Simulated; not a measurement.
## How little is enough? Convergence of the optics of Te2Mo (model structure)

Aim: the cheapest settings that give the static response of Te2Mo (model structure) within 1 % of the best run.

Calculated with an electronic-structure code; DFT, PBE, plane-wave PAW, default files, scalar-relativistic, independent-particle optical response without local fields.

This is a report of a sequence of runs, with most program output left out.

In doubt: the program warns that the response may not be converged on this k-mesh (in some of the runs), which bears on dielectric and field responses.

**1. Starting point**

The cell holds 3 atoms: 2 Te and 1 Mo. Cell: a = 3.594 Å, b = 3.594 Å, c = 30.959 Å, α = 90.0°, β = 90.0°, γ = 120.0°. All Se replaced by Te in a single layer of MoSe2. Vacuum lies along c. The height across the vacuum is the one that the program set for its solve, not the one typed.

**2. Relaxation**

The structure was built or cut out here, so it is relaxed before any spectrum is computed.

input.yaml reads:

```yaml
crystal:
  lattice:
    - [3.59416559, 0.0, 0.0]
    - [-1.79708279, 3.1126387, 0.0]
    - [0.0, 0.0, 19.30763106]
  atoms:
    - { symbol: Te, position: [0.33333333, 0.66666667, 0.59269986] }
    - { symbol: Te, position: [0.33333333, 0.66666667, 0.40730014] }
    - { symbol: Mo, position: [0.0, 0.0, 0.50004769] }
  periodic: [true, true, false]
kpoints:
  mp_grid: { grid: [7, 7, 1] }
scf:
  occupations: { method: fermi_dirac, width: 0.05 }
hamiltonian:
  xc: pbe
  pseudopotentials: { kind: paw }
output:
  forces: true
  stress: true
relax:
  f_tol: 0.02
  max_steps: 50
  cell: {}
```

Launch:

```console
$ dft run input.yaml --threads 4 --pin off --max-ram 8192MiB --backend cpu --events-out ev --progress --plain --runs-dir out
```

Elapsed: 7.7 s, on 4 threads of Arm Neoverse V2, shared host; peak memory 0.6 GiB.

The relaxation ends with a largest force component of 0.0013 eV/Å.

**3. Ground state and bands**

First the ground state: is it a metal or has it a gap?

input.yaml reads:

```yaml
crystal:
  lattice:
    - [3.5548554621, -2.9e-09, 0.0]
    - [-1.7774277286, 3.0785951384, 0.0]
    - [0.0, 0.0, 18.62]
  atoms:
    - { symbol: Te, position: [0.3333333333, 0.6666666667, 0.5970966826] }
    - { symbol: Te, position: [0.3333333333, 0.6666666667, 0.4029033174] }
    - { symbol: Mo, position: [0.0, 0.0, 0.4999967597] }
kpoints:
  mp_grid: { grid: [7, 7, 1] }
  band_path:
    path:
      - [0.0, 0.0, 0.0]
      - [0.5, 0.0, 0.0]
      - [0.33333333, 0.33333333, 0.0]
      - [0.0, 0.0, 0.0]
    npoints: 16
scf:
  occupations: { method: fermi_dirac, width: 0.05 }
  n_extra_bands: 7
hamiltonian:
  xc: pbe
  pseudopotentials: { kind: paw }
output:
  forces: true
  stress: true
  populations: true
  write_bands: true
```

It took 3.3 s on 4 threads; peak memory 0.54 GiB; 12 s of CPU time.

There is a gap, 1.08 eV on the path, so no carriers' term is needed.

**4. Spectrum**

The spectrum is a sum over vertical transitions between filled and empty bands at the fixed density, so many empty bands are needed.

input.yaml, the sections that differ from step 3:

```yaml
kpoints:
  mp_grid: { grid: [7, 7, 1] }
scf:
  occupations: { method: fixed }
output:
  optics:
    e_range: [0, 15]
    de: 0.05
    sigma: 0.15
    nscf_kmesh: { grid: [18, 18, 1] }
    bands: { spectra_wanted_up_to: 15 }
# crystal, hamiltonian: as in step 3
```

Elapsed: 38 s, on 4 threads; peak memory 1.3 GiB.

The absorbance of the free sheet, E ∥ x or y has structure finer than the step of the table below, so its rows give means over 0.5 eV, whole bins alone (the curve runs from 0 to 15 eV). Peaks (eV: height): 1.75: 16.1, 2.90: 22.0, 4.90: 22.9, 8.45: 20.9.

Absorbance of the free sheet, E ∥ x or y against photon energy; means over each step:

| photon energy (eV) | absorbance of the free sheet, E ∥ x or y (%) |
| --- | --- |
| 0.5 | 2.1e-4 |
| 1.0 | 1.46 |
| 1.5 | 8.02 |
| 2.0 | 11.6 |
| 2.5 | 13.4 |
| 3.0 | 21.0 |
| 3.5 | 19.6 |
| 4.0 | 15.3 |
| 4.5 | 18.2 |
| 5.0 | 18.6 |
| 5.5 | 7.31 |
| 6.0 | 6.54 |
| 6.5 | 6.34 |
| 7.0 | 6.19 |
| 7.5 | 8.99 |
| 8.0 | 13.6 |
| 8.5 | 19.3 |
| 9.0 | 15.3 |
| 9.5 | 12.4 |
| 10.0 | 9.78 |
| 10.5 | 8.40 |
| 11.0 | 8.74 |
| 11.5 | 6.60 |
| 12.0 | 7.65 |
| 12.5 | 7.20 |
| 13.0 | 6.12 |
| 13.5 | 5.75 |
| 14.0 | 4.80 |
| 14.5 | 4.57 |

**5. K-mesh of the sum at mesh points**

A plain sum over mesh points converges slowly, because sharp features of the joint density of states are sampled at few places.

Changes to input.yaml since step 4:

```diff
@@ -21,3 +21,4 @@
     sigma: 0.15
-    nscf_kmesh: { grid: [18, 18, 1] }
+    nscf_kmesh: { grid: [7, 7, 1] }
+    kdotp_interpolation: "off"
     bands: { spectra_wanted_up_to: 15 }
```

The other runs of the series differ from it in this setting alone.

| k-mesh of the sum at mesh points | static polarisability along x (Å) | against the last (%) | curve against the last (%) | time | memory (GiB) |
| --- | --- | --- | --- | --- | --- |
| 7×7×1 | 10.86 | -1.14 | 23.8 | 6.3 s | 0.61 |
| 9×9×1 | 11.04 | +0.50 | 20.6 | 8.3 s | 0.63 |
| 13×13×1 | 10.98 | -0.06 | 8.8 | 13 s | 0.67 |
| 18×18×1 | 10.98 | +0.00 | 4.8 | 21 s | 0.87 |
| 23×23×1 | 10.98 | +0.00 | 2.9 | 32 s | 1.1 |
| 31×31×1 | 10.98 | +0.00 | 0.0 | 53 s | 1.6 |

The curve's departure is the area between Im ε of a run and of the last, over the area under the last, as far as both reach. Times are for 4 threads of Arm Neoverse V2, shared host.

The absorbance of the free sheet has structure finer than the step of the table below, so its rows give means over 0.5 eV, whole bins alone (the curve runs from 0 to 15 eV). Peaks (eV: height): 7×7×1 2.65: 22.2, 3.55: 27.9, 4.15: 20.7, 4.85: 23.3, 8.55: 23.6, 9.00: 19.8, 10.40: 18.1; 18×18×1 1.75: 16.1, 3.15: 21.8, 3.55: 22.5, 4.90: 23.2, 8.60: 21.3, 11.05: 10.9, 12.40: 8.76; 31×31×1 1.75: 16.1, 2.85: 21.8, 4.90: 23.0, 8.45: 20.8.

The runs together. The absorbance of the free sheet by photon energy; means over each step:

| photon energy (eV) | 7×7×1 (%) | 18×18×1 (%) | 31×31×1 (%) |
| --- | --- | --- | --- |
| 0.5 | 0 | 3.4e-4 | 2.1e-4 |
| 1.0 | 0.323 | 1.49 | 1.46 |
| 1.5 | 9.19 | 7.99 | 8.02 |
| 2.0 | 12.0 | 11.5 | 11.6 |
| 2.5 | 15.0 | 13.5 | 13.4 |
| 3.0 | 17.2 | 21.3 | 21.0 |
| 3.5 | 22.7 | 19.4 | 19.6 |
| 4.0 | 15.0 | 15.1 | 15.3 |
| 4.5 | 15.8 | 18.1 | 18.2 |
| 5.0 | 19.0 | 18.7 | 18.7 |
| 5.5 | 6.98 | 7.25 | 7.30 |
| 6.0 | 8.67 | 6.37 | 6.53 |
| 6.5 | 4.97 | 6.60 | 6.31 |
| 7.0 | 5.23 | 5.94 | 6.21 |
| 7.5 | 10.6 | 9.18 | 8.99 |
| 8.0 | 12.7 | 13.7 | 13.6 |
| 8.5 | 18.7 | 19.6 | 19.3 |
| 9.0 | 16.0 | 14.9 | 15.3 |
| 9.5 | 9.82 | 12.2 | 12.5 |
| 10.0 | 7.85 | 10.2 | 9.81 |
| 10.5 | 13.1 | 7.72 | 8.14 |
| 11.0 | 7.80 | 9.64 | 8.90 |
| 11.5 | 6.74 | 5.91 | 6.65 |
| 12.0 | 7.36 | 7.55 | 7.55 |
| 12.5 | 7.68 | 7.44 | 7.24 |
| 13.0 | 6.29 | 6.11 | 6.12 |
| 13.5 | 3.93 | 5.65 | 5.72 |
| 14.0 | 4.15 | 4.88 | 4.79 |
| 14.5 | 4.20 | 4.55 | 4.59 |

From 9×9×1 on, the result stays within 1 % of the last run, at 16 % of its time. The whole curve is within 5 % from 18×18×1 on.

**6. K-mesh with k·p interpolation**

Interpolation inside the mesh's cells should converge on much coarser meshes.

Changes to input.yaml since step 5:

```diff
@@ -21,4 +21,3 @@
     sigma: 0.15
-    nscf_kmesh: { grid: [7, 7, 1] }
-    kdotp_interpolation: "off"
+    nscf_kmesh: { grid: [9, 9, 1] }
     bands: { spectra_wanted_up_to: 15 }
```

The other runs of the series differ from it in this setting alone.

| k-mesh with k·p interpolation | static polarisability along x (Å) | against the last (%) | main peak (eV) | curve against the last (%) | time | memory (GiB) |
| --- | --- | --- | --- | --- | --- | --- |
| 9×9×1 | 10.99 | +0.02 | 4.89 | 0.1 | 19 s | 1 |
| 15×15×1 | 10.98 | +0.01 | 4.89 | 0.1 | 29 s | 1.3 |
| 18×18×1 | 10.98 | +0.01 | 4.89 | 0.1 | 38 s | 1.3 |
| 27×27×1 | 10.98 | +0.00 | 4.89 | 0.0 | 59 s | 1.8 |

Times are for 4 threads of Arm Neoverse V2, shared host.

The absorbance of the free sheet has structure finer than the step of the table below, so its rows give means over 0.25 eV, whole bins alone (the curve runs from 0 to 15 eV). Peaks (eV: height): 9×9×1 = 18×18×1 1.750: 16.1, 2.900: 22.0, 4.900: 22.9, 8.450: 20.9; 27×27×1 1.750: 16.1, 2.900: 22.0, 4.900: 22.9, 8.450: 20.9.

The runs together. The absorbance of the free sheet by photon energy; means over each step:

| photon energy (eV) | 9×9×1 = 18×18×1 (%) | 27×27×1 (%) |
| --- | --- | --- |
| 0.50 | 0 | 0 |
| 0.75 | 0.0203 | 0.0202 |
| 1.00 | 1.14 | 1.14 |
| 1.25 | 3.96 | 3.96 |
| 1.50 | 6.88 | 6.88 |
| 1.75 | 14.5 | 14.5 |
| 2.00 | 10.5 | 10.5 |
| 2.25 | 10.3 | 10.3 |
| 2.50 | 12.4 | 12.4 |
| 2.75 | 19.8 | 19.8 |
| 3.00 | 21.4 | 21.4 |
| 3.25 | 19.4 | 19.4 |
| 3.50 | 20.3 | 20.3 |
| 3.75 | 17.6 | 17.6 |
| 4.00 | 15.3 | 15.3 |
| 4.25 | 15.1 | 15.0 |
| 4.50 | 18.5 | 18.5 |
| 4.75 | 20.8 | 20.8 |
| 5.00 | 19.9 | 19.9 |
| 5.25 | 10.8 | 10.8 |
| 5.50 | 6.99 | 6.99 |
| 5.75 | 6.57 | 6.57 |
| 6.00 | 6.70 | 6.70 |
| 6.25 | 5.72 | 5.72 |
| 6.50 | 6.31 | 6.31 |
| 6.75 | 7.43 | 7.43 |
| 7.00 | 5.93 | 5.93 |
| 7.25 | 5.95 | 5.95 |
| 7.50 | 8.83 | 8.83 |
| 7.75 | 12.6 | 12.6 |
| 8.00 | 12.9 | 13.0 |
| 8.25 | 17.0 | 17.0 |
| 8.50 | 20.2 | 20.2 |
| 8.75 | 17.6 | 17.6 |
| 9.00 | 15.4 | 15.4 |
| 9.25 | 13.1 | 13.1 |
| 9.50 | 12.7 | 12.6 |
| 9.75 | 11.0 | 11.0 |
| 10.00 | 9.90 | 9.92 |
| 10.25 | 8.42 | 8.44 |
| 10.50 | 8.32 | 8.30 |
| 10.75 | 8.97 | 8.98 |
| 11.00 | 8.90 | 8.88 |
| 11.25 | 7.63 | 7.64 |
| 11.50 | 6.42 | 6.41 |
| 11.75 | 6.70 | 6.69 |
| 12.00 | 8.02 | 8.02 |
| 12.25 | 7.53 | 7.53 |
| 12.50 | 7.34 | 7.35 |
| 12.75 | 6.40 | 6.40 |
| 13.00 | 6.08 | 6.08 |
| 13.25 | 6.19 | 6.18 |
| 13.50 | 5.85 | 5.85 |
| 13.75 | 4.90 | 4.90 |
| 14.00 | 4.78 | 4.79 |
| 14.25 | 4.82 | 4.81 |
| 14.50 | 4.58 | 4.58 |
| 14.75 | 4.24 | 4.24 |

Even the cheapest run, 9×9×1, lies within 1 % of the last. The whole curve is within 5 % from 9×9×1 on.

**7. Number of bands**

Each empty band adds transitions at higher energy and a little to the static response.

Changes to input.yaml since step 6:

```diff
@@ -21,3 +21,3 @@
     sigma: 0.15
-    nscf_kmesh: { grid: [9, 9, 1] }
-    bands: { spectra_wanted_up_to: 15 }
+    nscf_kmesh: { grid: [18, 18, 1] }
+    bands: { spectra_wanted_up_to: 6 }
```

The other runs of the series differ from it in this setting alone.

| number of bands | polarisability from the summed bands alone (angstrom) | against the last (%) | main peak (eV) | time | memory (GiB) |
| --- | --- | --- | --- | --- | --- |
| 37 bands | 10.77 | -1.96 | 4.89 | 25 s | 1 |
| 50 bands | 10.88 | -0.88 | 4.89 | 29 s | 1.2 |
| 71 bands | 10.92 | -0.55 | 4.89 | 38 s | 1.3 |
| 123 bands | 10.96 | -0.16 | 4.89 | 61 s | 1.4 |
| 207 bands | 10.98 | +0.00 | 4.89 | 2.1 min | 2 |

Times are for 4 threads of Arm Neoverse V2, shared host.

The absorbance of the free sheet, 37 bands = 71 bands = 207 bands has structure finer than the step of the table below, so its rows give means over 0.25 eV, whole bins alone (the curve runs from 0 to 6 eV). Peaks (eV: height): 1.750: 16.1, 2.900: 22.0, 4.900: 22.9.

The runs together. Absorbance of the free sheet, 37 bands = 71 bands = 207 bands against photon energy; means over each step:

| photon energy (eV) | absorbance of the free sheet, 37 bands = 71 bands = 207 bands (%) |
| --- | --- |
| 0.50 | 0 |
| 0.75 | 0.0203 |
| 1.00 | 1.15 |
| 1.25 | 3.96 |
| 1.50 | 6.88 |
| 1.75 | 14.5 |
| 2.00 | 10.5 |
| 2.25 | 10.3 |
| 2.50 | 12.4 |
| 2.75 | 19.8 |
| 3.00 | 21.4 |
| 3.25 | 19.4 |
| 3.50 | 20.3 |
| 3.75 | 17.6 |
| 4.00 | 15.3 |
| 4.25 | 15.1 |
| 4.50 | 18.5 |
| 4.75 | 20.8 |
| 5.00 | 19.9 |
| 5.25 | 10.8 |
| 5.50 | 6.99 |
| 5.75 | 6.57 |

From 50 bands on, the result stays within 1 % of the last run, at 23 % of its time. With the program's estimate for the higher bands added, the runs give 10.98 to 10.99, so the estimate removes most of this error.

**8. Basis size**

The basis has to describe filled and empty states alike.

Changes to input.yaml since step 7:

```diff
@@ -16,2 +16,4 @@
   pseudopotentials: { kind: paw }
+basis:
+  ecutwfc: 230.0
 output:
@@ -22,2 +24,2 @@
     nscf_kmesh: { grid: [18, 18, 1] }
-    bands: { spectra_wanted_up_to: 6 }
+    bands: { spectra_wanted_up_to: 15 }
```

The other runs of the series differ from it in this setting alone.

| basis size | static polarisability along x (Å) | against the last (%) | main peak (eV) | curve against the last (%) | time | memory (GiB) |
| --- | --- | --- | --- | --- | --- | --- |
| 230 eV | 10.84 | -1.28 | 4.88 | 2.5 | 20 s | 0.93 |
| 290 eV | 10.96 | -0.20 | 4.89 | 0.5 | 25 s | 1 |
| 360 eV | 10.98 | -0.00 | 4.89 | 0.0 | 31 s | 1.1 |
| 420 eV | 10.98 | -0.00 | 4.89 | 0.1 | 38 s | 1.3 |
| 520 eV | 10.98 | -0.00 | 4.89 | 0.0 | 49 s | 1.3 |
| 670 eV | 10.98 | +0.00 | 4.89 | 0.0 | 74 s | 1.6 |

Times are for 4 threads of Arm Neoverse V2, shared host.

From 290 eV on, the result stays within 1 % of the last run, at 34 % of its time. The whole curve is within 5 % from 230 eV on.

**9. K-mesh of the static perturbation run**

This series holds local fields and the functional's kernel, unlike the sums above. Perturbation theory needs no empty bands, but the field response converges with the mesh more slowly than the energy.

input.yaml reads:

```yaml
crystal:
  lattice:
    - [3.5548554621, -2.9e-09, 0.0]
    - [-1.7774277286, 3.0785951384, 0.0]
    - [0.0, 0.0, 18.62]
  atoms:
    - { symbol: Te, position: [0.3333333333, 0.6666666667, 0.5970966826] }
    - { symbol: Te, position: [0.3333333333, 0.6666666667, 0.4029033174] }
    - { symbol: Mo, position: [0.0, 0.0, 0.4999967597] }
  periodic: [true, true, false]
kpoints:
  mp_grid: { grid: [5, 5, 1] }
scf:
  occupations: { method: fixed }
hamiltonian:
  xc: pbe
  pseudopotentials: { kind: paw }
dielectric:
  field_mesh: kpoints
```

The other runs of the series differ from it in this setting alone.

| k-mesh of the static perturbation run | static polarisability along x (Å) | against the last (%) | time | memory (GiB) |
| --- | --- | --- | --- | --- |
| 5×5×1 | 9.596 | -7.94 | 13 s | 0.83 |
| 7×7×1 | 10.12 | -2.87 | 21 s | 1 |
| 9×9×1 | 10.34 | -0.78 | 33 s | 1.3 |
| 12×12×1 | 10.42 | +0.00 | 55 s | 1.8 |

Times are for 4 threads of Arm Neoverse V2, shared host.

From 9×9×1 on, the result stays within 1 % of the last run, at 60 % of its time.

**10. What came out**

```yaml
k_mesh_of_the_sum_at_mesh_points: 9×9×1 (11.04 Å, 8.3 s)
k_mesh_with_k_p_interpolation: 9×9×1 (10.99 Å, 19 s)
number_of_bands: 50 bands (10.88 angstrom, 29 s)
basis_size: 290 eV (10.96 Å, 25 s)
k_mesh_of_the_static_perturbation_run: 9×9×1 (10.34 Å, 33 s)
```

**Reading.** Settings that hold the static response within 1 %: k-mesh of the static perturbation run: 9×9×1; number of bands (summed bands alone): 50 bands; basis size: 290 eV; k-mesh of the sum at mesh points: 9×9×1; k-mesh with k·p interpolation: 9×9×1. The static response is most sensitive to the k-mesh of the static perturbation run, where the cheapest run is off by 7.9 %. For the whole curve within 5 %: k-mesh of the sum at mesh points: 18×18×1; k-mesh with k·p interpolation: 9×9×1; basis size: 230 eV. Converging each setting alone doesn't prove that they hold together. Convergence concerns the numerics only. In the base spectrum excitons and phonon-assisted transitions are missing, and so are local fields; PBE gaps are as a rule too small, which pulls the onset down and the polarisability up. In the base run ε includes the program's bounded estimate of what the bands above those summed add. Spin-orbit coupling is left out although heavy atoms are present. In the base run the cell is 18.6 Å high, and the in-plane polarisability is (ε − 1) times that height over 4π; a run in another cell uses its own height.

[Logs are printed without paths, hosts, clocks, repeated set-up lines and the standing remarks that a program may print on its own settings, such as how far it seeks lower states.]

[Hosts, paths, dates, database ids (printed as entryN), source tags and the programs' standing remarks are cut or masked in the printed files.]
